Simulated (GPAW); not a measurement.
**Second-order optical response of CdS (Hawleyite)**

Wanted: χ(2) of CdS (Hawleyite) below and across the gap.

Program: GPAW 26.7.0. Level of theory: DFT, LDA, plane-wave PAW (GPAW data sets), scalar-relativistic, independent-particle second-harmonic generation. Results are calculated unless marked as measured.

## (1) The starting structure

It takes space group F-43m (No. 216, cubic). The conventional cell has a = 5.833 Å, b = 5.833 Å, c = 5.833 Å, α = 90.00°, β = 90.00°, γ = 90.00°. Nearest to Cd lie 4 S at 2.53 Å. Nearest to S lie 4 Cd at 2.53 Å. Farther neighbours and most contacts between anions are not listed.

## (2) Ground state

The self-consistent density comes first; it also tells whether there is a gap, which decides the occupations and the need for a Drude term.

This step: DFT, LDA, plane-wave PAW (GPAW data sets), scalar-relativistic, ground state (GPAW 26.7.0).

gs.py

```python
from ase import Atoms
from ase.dft.bandgap import bandgap
from gpaw import GPAW, PW, FermiDirac

atoms = Atoms(['Cd', 'S'],
              cell=[[0.000000000000, 2.916500000000, 2.916500000000],
                    [2.916500000000, 0.000000000000, 2.916500000000],
                    [2.916500000000, 2.916500000000, 0.000000000000]],
              scaled_positions=[[0.000000000000, 0.000000000000, 0.000000000000],
                                [0.750000000000, 0.750000000000, 0.750000000000]],
              pbc=[True, True, True])
atoms.calc = GPAW(mode=PW(500), xc='LDA', kpts={'size': (7, 7, 7), 'gamma': True},
                  occupations=FermiDirac(0.05), maxiter=150, txt='gs.txt')
print('energy (eV)', atoms.get_potential_energy())
print('Fermi level (eV)', atoms.calc.get_fermi_level())
print('valence electrons', atoms.calc.get_number_of_electrons())
print('gap (eV)', bandgap(atoms.calc, output=None)[0])
print('direct gap (eV)', bandgap(atoms.calc, direct=True, output=None)[0])
atoms.calc.write('gs.gpw')
```

Launch:

```sh
> OMP_NUM_THREADS=1 python gs.py
```

Numbers of over 12 decimals in the logs are rounded to 6 here.

What it wrote:

```text
__  _  _
 | _ |_)|_||  |
 |__||  | ||/\| - 26.7.0

Versions:
  Python: 3.12.14
  ASE:    3.29.0
  Numpy:  2.5.5
  Scipy:  1.18.1
  Libxc:  7.0.0

Input parameters:
  mode=PW(ecut=500.0),
  kpts=MonkhorstPack(size=(7, 7, 7), gamma=True),
  maxiter=150,
  occupations=Occupations(name='fermi-dirac', width=0.05, fixmagmom=False),
  xc=XC(name='LDA')

Diagonalizing LCAO Hamiltonian
Converting LCAO to pw mode

[...]
|          1 |        -4.402 |     2.000 |
|          2 |        -4.402 |     2.000 |
[...]
|         11 |         9.628 |     0.000 |
|         12 |         9.628 |     0.000 |

Gap: 0.847 eV
Transition (v -> c):
  (s=0, k=0, n=8, [0.00, 0.00, 0.00]) -> (s=0, k=0, n=9, [0.00, 0.00, 0.00])
No difference between direct/indirect transitions

--- standard output ---
energy (eV) -7.599107
Fermi level (eV) 3.783677
valence electrons 18.0
gap (eV) 0.846873
direct gap (eV) 0.846873
[key lines of the parts left out:]
Converged in 8 steps
Free energy:      -7.599108
dipole moment: (-16.572760, -16.572760, -16.572760)  # |e|*Ang
```

It took 7.5 s on 1 thread of Arm Neoverse V1, shared host; peak memory 0.16 GiB.

Numbers from this step:

* energy: -7.599 eV
* Fermi energy: 3.784 eV
* gap on the k-mesh: 0.8469 eV
* direct gap on the mesh: 0.8469 eV
* electrons: 18

There is a gap, 0.85 eV on this mesh (points off the mesh can give less).

## (3) Momentum matrix elements

Second-order sums need momentum matrix elements between all pairs of bands on a mesh that isn't folded by the point group.

This step: DFT, LDA, plane-wave PAW (GPAW data sets), scalar-relativistic, bands at fixed density, momentum matrix elements (GPAW 26.7.0).

nlo.py

```python
from ase.dft.bandgap import bandgap
from gpaw import GPAW, FermiDirac
from gpaw.nlopt.matrixel import make_nlodata

calc = GPAW('gs.gpw').fixed_density(kpts={'size': (10, 10, 10), 'gamma': False}, nbands=25, convergence={'bands': 19},
                                    occupations=FermiDirac(0.001), symmetry={'point_group': False, 'time_reversal': True}, txt='nlo.txt')
print('gap (eV)', bandgap(calc, output=None)[0])
print('direct gap (eV)', bandgap(calc, direct=True, output=None)[0])
print('top band over the Fermi level (eV)', min(calc.get_eigenvalues(kpt=k)[18] for k in range(len(calc.get_ibz_k_points()))) - calc.get_fermi_level())
calc.write('nlo.gpw', mode='all')
make_nlodata('nlo.gpw', ni=0, nf=19).write('mml.npz')
```

Launch:

```sh
> OMP_NUM_THREADS=1 python nlo.py
```

What it wrote:

```text
Diagonalizing LCAO Hamiltonian
Converting LCAO to pw mode
convergence criteria:
- Maximum integral of absolute [eigenst]ate change: 4e-08 eV^2 / valence electron
maximum number of iterations: 150

SCF iterations
|iter     |      energy | eigst |  dens |
|iter:   1||             | +2.61 |       |
|iter:   2||             | +0.64 |       |
|iter:   3||             | -1.17 |       |
|iter:   4||             | -2.79 |       |
|iter:   5||             | -4.24 |       |
|iter:   6||             | -5.62 |       |
|iter:   7||             | -6.91 |       |
[...]
Versions:
  Python: 3.12.14
  ASE:    3.29.0
  Numpy:  2.5.5
  Scipy:  1.18.1
  Libxc:  7.0.0

Input parameters:
  mode=PW(ecut=500.0),
  convergence={'bands': 19},
  gpts=array([24, 24, 24]),
  kpts=MonkhorstPack(size=(10, 10, 10), gamma=False),
  maxiter=150,
  nbands=25,
  occupations=Occupations(name='fermi-dirac', width=0.001, fixmagmom=False),
  parallel={},
  symmetry=Symmetry(point_group=False),
  xc=XC(name='LDA')

--- standard output ---
gap (eV) 1.123972
direct gap (eV) 1.123972
top band over the Fermi level (eV) 12.801158
At least 0.02 GB of memory is required on master.
Calculating momentum matrix elements for spin channel 0.
10.945559s |----------------------------------------| Time: 5.435s
```

The job ended after 4.5 min (1 thread; peak memory 0.6 GiB).

This step gave:

```
direct gap on the mesh : 1.124 eV
```

## (4) Second-harmonic generation

χ(2) couples two photons to one and vanishes in a crystal with a centre of inversion.

This step: DFT, LDA, plane-wave PAW (GPAW data sets), scalar-relativistic, independent-particle second-harmonic generation (GPAW 26.7.0).

shg.py

```python
import numpy as np
from gpaw.mpi import world
from gpaw.nlopt.basic import NLOData
from gpaw.nlopt.shg import get_shg

nlodata = NLOData.load('mml.npz', comm=world)
w = np.linspace(0.05, 6, 121)
for pol in ['xyz']:
    x = get_shg(nlodata, freqs=w, eta=0.05, pol=pol, eshift=0.5, gauge='lg', out_name=f'shg_{pol}.npy')
    np.savetxt(f'shg_{pol}.txt', np.c_[w, x[1].real * 1e12, x[1].imag * 1e12], fmt='%.5g', header='eV, Re and Im chi(2) in pm/V')
```

Launch:

```sh
> OMP_NUM_THREADS=1 python shg.py
```

What it wrote:

```text

--- standard output ---
Calculating SHG spectrum (in 1 cores).
Calculation in the lg gauge for element xyz.
At least 49.58 MB of memory is required.
40.618777s |----------------------------------------| Time: 20.282s
```

The job ended after 21 s (1 thread; peak memory 0.12 GiB).

Read-outs, printed or worked out from the files:

| Property | Result |
| --- | --- |
| largest chi(2) component at low energy | 55.86 pm/V |
| largest chi(2) at a resonance | 567.8 pm/V |

|χ(2)(−2ω;ω,ω)|, xyz against pump photon energy:

```tsv
pump photon energy (eV)	|χ(2)(−2ω;ω,ω)|, xyz (pm/V)
0.2	57.3
0.4	63.0
0.6	77.9
0.8	120
1.0	98.9
1.2	70.6
1.4	67.5
1.6	47.8
1.8	98.4
2.0	115
2.2	102
2.4	90.0
2.6	72.8
2.8	80.9
3.0	139
3.2	150
3.4	242
3.6	345
3.8	255
4.0	333
4.2	96.7
4.4	85.1
4.6	40.2
4.8	20.7
5.0	49.2
5.2	63.1
5.4	51.9
5.6	73.3
5.8	90.9
6.0	125
```

## (5) Shift current

The shift current is the intrinsic part of the bulk photovoltaic effect.

This step: DFT, LDA, plane-wave PAW (GPAW data sets), scalar-relativistic, independent-particle shift current (GPAW 26.7.0).

shift.py

```python
import numpy as np
from ase.units import Ha
from gpaw.mpi import world
from gpaw.nlopt.basic import NLOData
from gpaw.nlopt.shift import get_shift

nlodata = NLOData.load('mml.npz', comm=world)
w = np.linspace(0.0, 8, 121)
for pol in ['xyz']:
    x = get_shift(nlodata, freqs=w, eta=0.2, pol=pol, eshift=0.5 / Ha, Etol=0.01, out_name=f'shift_{pol}.npy')
    np.savetxt(f'shift_{pol}.txt', np.c_[w, x[1].real * 1e6], fmt='%.5g', header='eV, sigma in uA/V^2')
```

Launch:

```sh
> OMP_NUM_THREADS=1 python shift.py
```

What it wrote:

```text

--- standard output ---
Calculating shift current (in 1 cores).
Calculation for element xyz.
At least 49.58 MB of memory is required.
1.698375s |----------------------------------------| Time: 0.770s
```

Wall time 1.4 s (1 thread); peak memory 0.12 GiB.

Numbers from this step:

| Item | Value |
| --- | --- |
| largest shift conductivity in size | 21.31 uA/V² |

The shift-current conductivity, xyz by photon energy:

```tsv
photon energy (eV)	shift-current conductivity, xyz (uA/V²)
0.00	0
0.25	0.0517
0.50	0.111
0.75	0.188
1.00	0.312
1.25	0.586
1.50	1.44
1.75	1.88
2.00	2.18
2.25	2.68
2.50	2.55
2.75	2.88
3.00	3.82
3.25	3.85
3.50	4.20
3.75	6.78
4.00	7.22
4.25	7.58
4.50	7.91
4.75	7.15
5.00	6.57
5.25	6.46
5.50	7.59
5.75	10.2
6.00	13.7
6.25	12.7
6.50	12.0
6.75	12.9
7.00	14.4
7.25	15.3
7.50	19.4
7.75	20.6
8.00	20.8
```

## (6) Scissors in SHG of 1.5 eV

A scissors shift moves all empty bands up rigidly, as a cheap stand-in for the quasiparticle correction.

This step: DFT, LDA, plane-wave PAW (GPAW data sets), scalar-relativistic, independent-particle second-harmonic generation (GPAW 26.7.0).

shg.py

```python
import numpy as np
from gpaw.mpi import world
from gpaw.nlopt.basic import NLOData
from gpaw.nlopt.shg import get_shg

nlodata = NLOData.load('mml.npz', comm=world)
w = np.linspace(0.05, 6, 121)
for pol in ['xyz']:
    x = get_shg(nlodata, freqs=w, eta=0.2, pol=pol, eshift=1.5, gauge='lg', out_name=f'shg_{pol}.npy')
    np.savetxt(f'shg_{pol}.txt', np.c_[w, x[1].real * 1e12, x[1].imag * 1e12], fmt='%.5g', header='eV, Re and Im chi(2) in pm/V')
```

Launch:

```sh
> OMP_NUM_THREADS=1 python shg.py
```

What it wrote:

```text

--- standard output ---
Calculating SHG spectrum (in 1 cores).
Calculation in the lg gauge for element xyz.
At least 49.58 MB of memory is required.
40.706158s |----------------------------------------| Time: 20.422s
```

Run time: 21 s. Hardware: 1 thread; peak memory 0.12 GiB.

This step gave:

```
largest chi(2) component at low energy : 31.74 pm/V
largest chi(2) at a resonance          : 153.2 pm/V
```

The |χ(2)(−2ω;ω,ω)|, xyz by pump photon energy:

```tsv
pump photon energy (eV)	|χ(2)(−2ω;ω,ω)|, xyz (pm/V)
0.2	32.1
0.4	33.3
0.6	35.4
0.8	39.1
1.0	44.9
1.2	53.1
1.4	55.6
1.6	56.3
1.8	53.4
2.0	57.9
2.2	59.8
2.4	70.3
2.6	71.1
2.8	72.7
3.0	66.7
3.2	63.1
3.4	79.8
3.6	107
3.8	131
4.0	131
4.2	139
4.4	153
4.6	123
4.8	82.2
5.0	63.1
5.2	46.0
5.4	41.8
5.6	32.9
5.8	28.3
6.0	38.9
```

The low-energy χ(2) xyz goes from 55.9 to 31.7 pm/V, at about the same cost with the bands' step included (this step alone took 21 s, against 21 s).

## (7) Results

| Property | Result |
| --- | --- |
| largest chi(2) component at low energy (second-harmonic generation, xyz, scissors 0.5 eV) | 55.9 pm/V |
| largest shift conductivity in size (shift current, scissors 0.5 eV) | 21.3 uA/V² |
| largest chi(2) component at low energy (scissors in SHG of 1.5 eV, xyz) | 31.7 pm/V |

χ(2) at low energy, read on the largest component that both runs hold, moves in “scissors in SHG of 1.5 eV” (-43 %). The largest component at low energy is 55.9 pm/V with a scissors shift of 0.5 eV; the highest resonance of the components run reaches 568 pm/V on the program's fine grid, a height that hangs on mesh and broadening. Heights and fine structure depend on the k-mesh and the broadening typed. These are independent-particle sums without local fields or excitons; the scissors shift is typed, and χ(2) falls as the gap grows.

[Machine, clock and banner lines and Python warnings are left out of the logs.]

[Logs are printed without paths, hosts, clocks, repeated set-up lines and the standing remarks that a program may print on its own settings, such as how far it seeks lower states.]

[Hosts, paths, dates, database ids (printed as entryN), source tags and the programs' standing remarks are cut or masked in the printed files.]
